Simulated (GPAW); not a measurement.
# S K ELNES/XANES of CaS (Oldhamite, Fm-3m) from DFT, part 2 of 3

How does the S K edge of CaS (Oldhamite, Fm-3m) move when the bonds are compressed or stretched?

GPAW 26.7.0; X-ray absorption from dipole matrix elements to empty bands, plane-wave PAW PBE.

So far. Step 2 (Ground state of the crystal): The mesh shows a gap of 2.37 eV, so the hole is first treated in a charged cell, without the excited electron.

The database entry behind the starting cell differs from later determinations by our own check (0.1 to 0.3 % short, probably kX units), so it need not match the best structure at ambient conditions.

## (4) Spectrum with FCH, S atom 2

The holes are 5.7 Å apart. In GPAW the data set carries the hole's charge, so charge=0 means a charged cell and charge=-1 a neutral one. The excited electron is left out and a uniform background balances the charge. After the field has converged, empty bands are computed with the density fixed and the dipole matrix elements are summed.

The absorber has 6 Ca at 2.84 Å (octahedral, site symmetry m-3m).

Input file xas.py:

```python
import numpy as np
from ase import Atoms
from ase.parallel import parprint, paropen
from gpaw import GPAW, PW, FermiDirac, Mixer, MixerDif, setup_paths
from gpaw.test import gen
setup_paths.insert(0, '.')
gen('S', name='fch1s', xcname='PBE', corehole=(1, 0, 1), write_xml=True)
from gpaw.mpi import world
world.barrier()

atoms = Atoms('Ca4S4',
    cell=[[0, 0, 5.686],
     [5.686, 0, 0],
     [0, 5.686, 0]],
    scaled_positions=[[0, 0, 0],
     [0, 0.5, 0.5],
     [0.5, 0.5, 0],
     [0.5, 0, 0.5],
     [0.5, 0.5, 0.5],
     [0.5, 0, 0],
     [0, 0, 0.5],
     [0, 0.5, 0]],
    pbc=True)
atoms.calc = calc = GPAW(legacy_gpaw=True, mode=PW(430), xc='PBE', setups={4: 'fch1s'},
    kpts={'size': (3, 3, 3), 'gamma': True}, occupations=FermiDirac(0.02),
    charge=0, mixer=Mixer(0.1, 5, 50), maxiter=150,
    convergence={'density': 0.0001}, txt='scf.txt')
energy = atoms.get_potential_energy() + calc.get_reference_energy()
ef = calc.get_fermi_level()
out = dict(energy=energy, fermi=ef, forces=atoms.get_forces().tolist())
parprint(f'all-electron energy {energy:.4f} eV, Fermi level {ef:.4f} eV')
ev = np.array([[calc.get_eigenvalues(k, s) for k in range(len(calc.get_ibz_k_points()))] for s in range(calc.get_number_of_spins())])
out['homo'], out['lumo'], out['counts'] = ev[ev < ef].max(), ev[ev > ef].min(), sorted(set((ev < ef).sum((0, 2)).tolist()))
out['filled'] = (ev[:, 0] < ef).sum(1).tolist()

from ase.units import Ha
from gpaw.xas import dipole_matrix_elements
nb = int(calc.get_number_of_electrons() / 2) + 112
top, nb = nb, nb + 8 + nb // 12
nscf = calc.fixed_density(kpts={'size': (4, 4, 4), 'gamma': True}, nbands=nb,
    convergence={'bands': top, 'eigenstates': 1e-5}, maxiter=60, txt='nscf.txt')
cell = atoms.cell.array
ops = [cell.T @ U.T @ np.linalg.inv(cell.T) for U in nscf.wfs.kd.symmetry.op_scc]
filled = [32]  # bands filled in the ground state, by spin
E = np.arange(-6, 34, 0.1)
fwhm = np.interp(E, [4, 25], [0.9, 3.5])
Y, X, zero, highest = 0, 0, 1e9, 1e9
for spin in range(nscf.get_number_of_spins()):
    wfs = nscf.wfs
    A = dipole_matrix_elements(wfs.setups[4])
    eps = np.zeros((wfs.kd.nibzkpts, nb))
    d = np.zeros((3, A.shape[1], wfs.kd.nibzkpts, nb), complex)
    for kpt in wfs.kpt_u:
        if kpt.s == spin and 4 in kpt.P_ani:
            eps[kpt.k] = kpt.eps_n * Ha
            d[:, :, kpt.k] = (kpt.weight * wfs.nspins / 2) ** 0.5 * np.inner(A, kpt.P_ani[4])
    world.sum(eps)
    world.sum(d)
    T = np.einsum('amkn,bmkn->abkn', d, d.conj()).real
    T = sum(np.einsum('ai,ijkn,bj->abkn', R, T, R) for R in ops) / len(ops)
    empty = np.ones_like(eps, bool) & (np.arange(nb) >= filled[spin])
    zero, highest = min(zero, eps[empty].min()), min(highest, eps[:, top - 1].min())
    lines = [(eps, T, empty)] if spin == 0 else lines + [(eps, T, empty)]
for eps, T, empty in lines:
    f = np.einsum('aakn->akn', T).reshape(3, -1)
    x = eps.ravel() - zero
    w = np.interp(x, E, fwhm) / 2.35482
    g = np.exp(-0.5 * ((E[:, None] - x) / w) ** 2) / (w * (2 * np.pi) ** 0.5)
    Y = Y + (f * empty.ravel()) @ g.T
    X = X + (f * ~empty.ravel()) @ g.T
out.update(E=E.round(2).tolist(), xas=Y.tolist(), xes=X.tolist(), zero=zero, valid=highest - zero, nk=len(eps), nb=nb)
for i in range(0, len(E), 10):
    parprint(f'{E[i]:7.2f}', *(f'{v:10.3e}' for v in Y[:, i]))
import json
with paropen('out.json', 'w') as f:
    json.dump(out, f)
```

On the command line:

```console
OMP_NUM_THREADS=1 mpirun -n 2 gpaw python xas.py
```

Numbers of over 12 decimals in the logs are rounded to 6 here.

The program printed:

```text
Input parameters:
  convergence: {density: 0.0001}
  kpts: {gamma: True,
         size: (3, 3, 3)}
  maxiter: 150
  mixer: {backend: pulay,
          beta: 0.1,
          method: separate,
          nmaxold: 5,
          weight: 50}
  mode: {ecut: 430.0,
         name: pw}
  occupations: {fixmagmom: False,
                name: fermi-dirac,
                width: 0.02}
  setups: {4: fch1s}
  xc: PBE

Initialize ...

[... PAW data sets ...]

Reference energy: -114979.810690  # eV

Spin-paired calculation

[... convergence settings ...]
Symmetries present (total): 48
  [... symmetry matrices ...]

27 k-points: 3 x 3 x 3 Monkhorst-Pack grid
4 k-points in the irreducible part of the Brillouin zone
       k-points in crystal coordinates                weights
   0:     0.00000000    0.00000000    0.00000000          1/27
   1:     0.33333333    0.00000000    0.00000000          6/27
   2:     0.33333333    0.33333333    0.00000000         12/27
   3:     0.33333333    0.33333333    0.33333333          8/27

Wave functions: Plane wave expansion
  Cutoff energy: 430.000 eV
  Number of coefficients (min, max): 3710, 3743
  Pulay-stress correction: 0.000000 eV/Ang^3 (de/decut=0.000000)
  Using FFTW library
  Wavefunction extrapolation:
    Improved wavefunction reuse through dual PAW basis

Occupation numbers: Fermi-Dirac:
  width: 0.0200  # eV

Eigensolver
   Davidson(niter=2)

Densities:
  Coarse grid: 28*28*28 grid
  Fine grid: 56*56*56 grid
  Total Charge: 1.000000

Density mixing:
  Method: separate
  Backend: pulay
  Linear mixing parameter: 0.1
  old densities: 5
  Width of damping distribution: 1.1
  Damping of long wavelength oscillations: 50

[... Hamiltonian set-up ...]
Number of atoms: 8
Number of atomic orbitals: 36
Number of bands in calculation: 36
Number of valence electrons: 64
Bands to converge: occupied

... initialized

Initializing position-dependent things.

Density initialized from atomic densities
Creating initial wave functions:
  36 bands from LCAO basis set

         Ca     S
       S      Ca

         S      Ca
       Ca     S

Atomic positions and initial magnetic moments

Positions:
   0 Ca     0.000000    0.000000    0.000000    ( 0.0000,  0.0000,  0.0000)
   1 Ca     2.843000    2.843000    0.000000    ( 0.0000,  0.0000,  0.0000)
   2 Ca     2.843000    0.000000    2.843000    ( 0.0000,  0.0000,  0.0000)
   3 Ca     0.000000    2.843000    2.843000    ( 0.0000,  0.0000,  0.0000)
   4 S      2.843000    2.843000    2.843000    ( 0.0000,  0.0000,  0.0000)
   5 S      0.000000    0.000000    2.843000    ( 0.0000,  0.0000,  0.0000)
   6 S      0.000000    2.843000    0.000000    ( 0.0000,  0.0000,  0.0000)
   7 S      2.843000    0.000000    0.000000    ( 0.0000,  0.0000,  0.0000)

Unit cell:
           periodic     x           y           z      points  spacing
  1. axis:    yes    0.000000    0.000000    5.686000    28     0.2031
  2. axis:    yes    5.686000    0.000000    0.000000    28     0.2031
  3. axis:    yes    0.000000    5.686000    0.000000    28     0.2031

  Lengths:   5.686000   5.686000   5.686000
  Angles:   90.000000  90.000000  90.000000

Effective grid spacing dv^(1/3) = 0.2031

iter:   1   -61.192159
iter:   2   -60.614862   -0.86  -1.08
iter:   3   -59.492108   -1.13  -1.18
iter:   4   -59.437529   -1.57  -1.40
iter:   5   -59.595905   -2.21  -1.55
iter:   6   -59.527787   -2.24  -1.85
iter:   7   -59.549015   -2.73  -2.40
iter:   8   -59.513113   -2.98  -2.34
iter:   9   -59.518061   -3.82  -2.76
iter:  10   -59.514236c  -4.18  -2.51
iter:  11   -59.512538c  -3.86  -2.80
iter:  12   -59.512645c  -5.13  -3.33
iter:  13   -59.512564c  -5.30  -3.28
iter:  14   -59.512580c  -5.69  -3.58
iter:  15   -59.512616c  -5.44  -3.60
iter:  16   -59.512584c  -5.82  -3.55
iter:  17   -59.512585c  -6.71  -4.01c
iter:  18   -59.512584c  -7.02  -4.01c
iter:  19   -59.512592c  -6.23  -4.07c
iter:  20   -59.512588c  -7.47c -3.99
iter:  21   -59.512586c  -6.72  -4.16c
iter:  22   -59.512586c  -7.73c -4.68c

Converged after 22 iterations.

Dipole moment: (-0.000000, -0.000000, -0.000000) |e|*Ang

Energy contributions relative to reference atoms: (reference = -114979.810690)

Kinetic:        +31.173142
Potential:      -41.763455
External:        +0.000000
XC:             -46.672546
Entropy (-ST):   -0.000000
Local:           -2.249727
SIC:             +0.000000
--------------------------
Free energy:    -59.512586
Extrapolated:   -59.512586

Showing only first 2 kpts
 Kpt  Band  Eigenvalues  Occupancy
  0    30      4.40934    2.00000
  0    31      4.40934    2.00000
  0    32      8.06388    0.00000
  0    33      8.92015    0.00000

  1    30      4.16429    2.00000
  1    31      4.16429    2.00000
  1    32      8.68509    0.00000
[...]
Fermi level: 5.70871

Gap: 3.655 eV
Transition (v -> c):
  (s=0, k=0, n=31, [0.00, 0.00, 0.00]) -> (s=0, k=0, n=32, [0.00, 0.00, 0.00])
No difference between direct/indirect transitions

Forces in eV/Ang:
  0 Ca    0.00000    0.00000   -0.00000
  1 Ca   -0.00000    0.00000    0.00000
  2 Ca    0.00000    0.00000    0.00000
  3 Ca    0.00000    0.00000    0.00000
  4 S     0.00000    0.00000    0.00000
  5 S     0.00000    0.00000   -0.00000
  6 S     0.00000   -0.00000    0.00000
  7 S     0.00000    0.00000    0.00000
Scalar-relativistic atomic PBE calculation for S (Sulfur, Z=16)
Core hole in 1s state (1s occupation: 1.0)
450 radial gridpoints.
|------------------------------------------------|
|------------------------------------------------|
[... the atom generator's iteration count ...]

Energy contributions:
-------------------------
Kinetic:     +308.185547
XC:           -20.950884
Potential:   -594.586668
-------------------------
Total:       -307.352006

state      eigenvalue         ekin         rmax
-----------------------------------------------
1s^1.0 :   -94.934283   126.064227        0.062
2s^2.0 :    -9.388817    20.721762        0.372
2p^6.0 :    -7.534702    20.423216        0.303
3s^2.0 :    -1.143740     3.483173        1.293
3p^4.0 :    -0.718992     2.793039        1.390
-----------------------------------------------
(units: Bohr and Hartree)

Generating PAW setup
Kinetic energy of the core from tauc = 290.824512
Cutoffs:
rc(s)=1.840
rc(p)=1.850
rc(d)=1.700
rc(vbar)=1.720
rc(comp)=1.430
rc(nct)=1.850

Kinetic energy of the core states: 290.047046
Charge: 1.0
Core electrons: 9.0
Valence electrons: 6.0
Pseudo-core charge: 0.024184
Shape function alpha=4.890
Pseudo-electron charge 6.375793
state    eigenvalue         norm
--------------------------------
3s(2) :    -1.143740     1.241181
*s    :    -0.143740
3p(4) :    -0.718992     0.967312
*p    :     0.281008
*d    :     0.000000
--------------------------------

Diagonalizing with gridspacing h=0.050

state   all-electron     PAW
-------------------------------
3s:      -1.143740    -1.144551
3p:      -0.718992    -0.719674
*d:                   -0.150764
*f:                   -0.016520
-------------------------------
all-electron energy -115039.3233 eV, Fermi level 5.7087 eV
[...]
31.00  1.589e-06  1.589e-06  1.589e-06
  32.00  1.562e-06  1.562e-06  1.562e-06
  33.00  1.482e-06  1.482e-06  1.482e-06
```

It took 64 s on 2 MPI ranks of Arm Neoverse V2, shared host; peak memory 0.3 GiB; 2.1 min of CPU time.

The S K spectrum, S atom 2, full core hole (charged cell) (energy from the lowest empty level; intensity scaled to a mean of 1 over the first 20 eV):

```csv
E (eV),intensity
-2.0,0.00
-1.0,0.00
0.0,0.02
1.0,0.35
2.0,0.68
3.0,2.36
4.0,1.25
5.0,1.57
6.0,0.89
7.0,2.02
8.0,1.62
9.0,0.59
10.0,0.32
11.0,0.64
12.0,0.79
13.0,0.71
14.0,0.78
15.0,1.02
16.0,1.23
17.0,1.08
18.0,0.83
19.0,0.82
20.0,0.91
21.0,0.93
22.0,0.89
23.0,1.00
24.0,1.32
25.0,1.66
26.0,1.72
27.0,1.45
28.0,1.08
```

Main maxima below 24 eV (height): 3.1 eV (2.43), 4.7 eV (1.80), 7.3 eV (2.18), 11.8 eV (0.80) and 16.1 eV (1.23). A K edge sees empty p states on the absorber.

The hole costs E(hole) − E(ground) = 2476.33 eV, and the lowest empty level of the hole cell on the spectrum's mesh lies at 6.72 eV, which puts the zero at 2483.06 eV. One term is added: -16.94 eV, since the hole is spin-paired here and a spin-polarised one costs that much less in the free atom (computed apart). The photon energy is then 2466.12 eV. The functional and the charged cell's background leave an error of a few eV in such absolute values.

## (5) Reference energy of the supercell

The cell changes for the next run, so it gets a reference energy of its own.

The cell differs from the one that the last finished run ended in (a 5.686 → 5.742 Å, b 5.686 → 5.742 Å, c 5.686 → 5.742 Å).

Input file scf.py:

```python
import numpy as np
from ase import Atoms
from ase.parallel import parprint, paropen
from gpaw import GPAW, PW, FermiDirac, Mixer, MixerDif, setup_paths
from gpaw.test import gen
setup_paths.insert(0, '.')
gen('S', name='nch1s', xcname='PBE', corehole=(1, 0, 0), write_xml=True)
from gpaw.mpi import world
world.barrier()

atoms = Atoms('Ca4S4',
    cell=[[0, 0, 5.74230069],
     [5.74230069, 0, 0],
     [0, 5.74230069, 0]],
    scaled_positions=[[0, 0, 0],
     [0, 0.5, 0.5],
     [0.5, 0.5, 0],
     [0.5, 0, 0.5],
     [0.5, 0.5, 0.5],
     [0.5, 0, 0],
     [0, 0, 0.5],
     [0, 0.5, 0]],
    pbc=True)
atoms.calc = calc = GPAW(legacy_gpaw=True, mode=PW(430), xc='PBE', setups={4: 'nch1s'},
    kpts={'size': (3, 3, 3), 'gamma': True}, occupations=FermiDirac(0.02),
    charge=0, mixer=Mixer(0.1, 5, 50), maxiter=150,
    convergence={'density': 0.0001}, txt='scf.txt')
energy = atoms.get_potential_energy() + calc.get_reference_energy()
ef = calc.get_fermi_level()
out = dict(energy=energy, fermi=ef, forces=atoms.get_forces().tolist())
parprint(f'all-electron energy {energy:.4f} eV, Fermi level {ef:.4f} eV')
ev = np.array([[calc.get_eigenvalues(k, s) for k in range(len(calc.get_ibz_k_points()))] for s in range(calc.get_number_of_spins())])
out['homo'], out['lumo'], out['counts'] = ev[ev < ef].max(), ev[ev > ef].min(), sorted(set((ev < ef).sum((0, 2)).tolist()))
out['filled'] = (ev[:, 0] < ef).sum(1).tolist()
import json
with paropen('out.json', 'w') as f:
    json.dump(out, f)
```

On the command line:

```console
OMP_NUM_THREADS=1 mpirun -n 2 gpaw python scf.py
```

The program printed:

```text
Input parameters:
  convergence: {density: 0.0001}
  kpts: {gamma: True,
         size: (3, 3, 3)}
  maxiter: 150
  mixer: {backend: pulay,
          beta: 0.1,
          method: separate,
          nmaxold: 5,
          weight: 50}
  mode: {ecut: 430.0,
         name: pw}
  occupations: {fixmagmom: False,
                name: fermi-dirac,
                width: 0.02}
  setups: {4: nch1s}
  xc: PBE

Initialize ...

[...]
3s(2) :    -0.634076     1.192540
*s    :     0.365924
3p(4) :    -0.257545     0.999977
*p    :     0.742455
*d    :     0.000000
--------------------------------

Diagonalizing with gridspacing h=0.050

state   all-electron     PAW
-------------------------------
3s:      -0.634076    -0.634693
3p:      -0.257545    -0.257957
*d:                    0.042231
*f:                    0.074234
-------------------------------
all-electron energy -117515.6639 eV, Fermi level 5.3636 eV
[key lines of the parts left out:]
Converged after 15 iterations.
Dipole moment: (-0.000000, -0.000000, -0.000000) |e|*Ang
Free energy:    -41.707109
Fermi level: 5.36359
```

It took 8.7 s on 2 MPI ranks; peak memory 0.21 GiB.

Reference energy: -117515.664 eV with the cores included.

## (6) Spectrum with FCH, S atom 2

Shorter bonds are expected to push antibonding states and scattering resonances up, and longer ones down; the cell is scaled to test that.

Changed against the first core-hole run: volume scale from 1 to 1.03.

xas.py: that of step 4 with these lines changed.

```diff
@@ -11,5 +11,5 @@
 atoms = Atoms('Ca4S4',
-    cell=[[0, 0, 5.686],
-     [5.686, 0, 0],
-     [0, 5.686, 0]],
+    cell=[[0, 0, 5.74230069],
+     [5.74230069, 0, 0],
+     [0, 5.74230069, 0]],
     scaled_positions=[[0, 0, 0],
@@ -37,3 +37,3 @@
 from gpaw.xas import dipole_matrix_elements
-nb = int(calc.get_number_of_electrons() / 2) + 112
+nb = int(calc.get_number_of_electrons() / 2) + 115
 top, nb = nb, nb + 8 + nb // 12
```

On the command line:

```console
OMP_NUM_THREADS=1 mpirun -n 2 gpaw python xas.py
```

The program printed:

```text
Input parameters:
  convergence: {density: 0.0001}
  kpts: {gamma: True,
         size: (3, 3, 3)}
  maxiter: 150
  mixer: {backend: pulay,
          beta: 0.1,
          method: separate,
          nmaxold: 5,
          weight: 50}
  mode: {ecut: 430.0,
         name: pw}
  occupations: {fixmagmom: False,
                name: fermi-dirac,
                width: 0.02}
  setups: {4: fch1s}
  xc: PBE

Initialize ...

[...]
*p    :     0.281008
*d    :     0.000000
--------------------------------

Diagonalizing with gridspacing h=0.050

state   all-electron     PAW
-------------------------------
3s:      -1.143740    -1.144551
3p:      -0.718992    -0.719674
*d:                   -0.150764
*f:                   -0.016520
-------------------------------
all-electron energy -115039.0925 eV, Fermi level 5.3750 eV
[...]
32.00  1.559e-06  1.559e-06  1.559e-06
  33.00  1.466e-06  1.466e-06  1.466e-06
[key lines of the parts left out:]
Converged after 20 iterations.
Dipole moment: (-0.000000, -0.000000, -0.000000) |e|*Ang
Free energy:    -59.281818
Fermi level: 5.37500
```

Run time: 66 s. Hardware: 2 MPI ranks; peak memory 0.31 GiB; 2.2 min of CPU time.

```
E (eV)  first run  this run
  -2.0       0.00      0.00
  -1.0       0.00      0.00
   0.0       0.02      0.02
   1.0       0.35      0.36
   2.0       0.68      0.83
   3.0       2.36      2.40
   4.0       1.25      1.47
   5.0       1.57      1.21
   6.0       0.89      1.09
   7.0       2.02      2.20
   8.0       1.62      1.26
   9.0       0.59      0.45
  10.0       0.32      0.35
  11.0       0.64      0.71
  12.0       0.79      0.74
  13.0       0.71      0.71
  14.0       0.78      0.85
  15.0       1.02      1.11
  16.0       1.23      1.22
  17.0       1.08      0.97
  18.0       0.83      0.81
  19.0       0.82      0.88
  20.0       0.91      0.95
  21.0       0.93      0.92
  22.0       0.89      0.92
  23.0       1.00      1.15
  24.0       1.32      1.51
  25.0       1.66      1.70
  26.0       1.72      1.55
  27.0       1.45      1.20
  28.0       1.08      0.88
```

The scaled spectrum changes by 14 % r.m.s. A shift of -0.2 eV leaves 4 %. The highest intensity below 16 eV goes from 3.1 eV (2.43) to 2.9 eV (2.41).

The photon energy of the zero moves by +0.05 eV.

## (7) Supercell without a hole, the energy reference

The cell changes for the next run, so it gets a reference energy of its own.

The cell differs from the one that the last finished run ended in (a 5.742 → 5.798 Å, b 5.742 → 5.798 Å, c 5.742 → 5.798 Å).

scf.py: that of step 5 with these lines changed.

```diff
@@ -11,5 +11,5 @@
 atoms = Atoms('Ca4S4',
-    cell=[[0, 0, 5.74230069],
-     [5.74230069, 0, 0],
-     [0, 5.74230069, 0]],
+    cell=[[0, 0, 5.79751851],
+     [5.79751851, 0, 0],
+     [0, 5.79751851, 0]],
     scaled_positions=[[0, 0, 0],
```

On the command line:

```console
OMP_NUM_THREADS=1 mpirun -n 2 gpaw python scf.py
```

The program printed:

```text
Input parameters:
  convergence: {density: 0.0001}
  kpts: {gamma: True,
         size: (3, 3, 3)}
  maxiter: 150
  mixer: {backend: pulay,
          beta: 0.1,
          method: separate,
          nmaxold: 5,
          weight: 50}
  mode: {ecut: 430.0,
         name: pw}
  occupations: {fixmagmom: False,
                name: fermi-dirac,
                width: 0.02}
  setups: {4: nch1s}
  xc: PBE

Initialize ...

[...]
3s(2) :    -0.634076     1.192540
*s    :     0.365924
3p(4) :    -0.257545     0.999977
*p    :     0.742455
*d    :     0.000000
--------------------------------

Diagonalizing with gridspacing h=0.050

state   all-electron     PAW
-------------------------------
3s:      -0.634076    -0.634693
3p:      -0.257545    -0.257957
*d:                    0.042231
*f:                    0.074234
-------------------------------
all-electron energy -117515.6171 eV, Fermi level 5.0358 eV
[key lines of the parts left out:]
Converged after 29 iterations.
Dipole moment: (-0.000000, 0.000000, -0.000000) |e|*Ang
Free energy:    -41.660266
Fermi level: 5.03580
```

Wall time 15 s (2 MPI ranks); peak memory 0.21 GiB.

Reference energy: -117515.617 eV with the cores included.

[end of part 2 of 3]

[Banner, clock and machine lines of the logs are left out without a mark of their own.]

[Logs are printed without paths, hosts, clocks, repeated set-up lines and the standing remarks that a program may print on its own settings, such as how far it seeks lower states.]

[Hosts, paths, dates, database ids (printed as entryN), source tags and the programs' standing remarks are cut or masked in the printed files.]

[Lists of maxima count a maximum above −3 eV only where it reaches 4 % of the highest in the window and stands out from its surroundings by 2 % of it (1.5 % where it reaches 55 %); shoulders and weaker maxima are passed over, and of the rest the first, up to two pre-edge ones and the few strongest are named.]
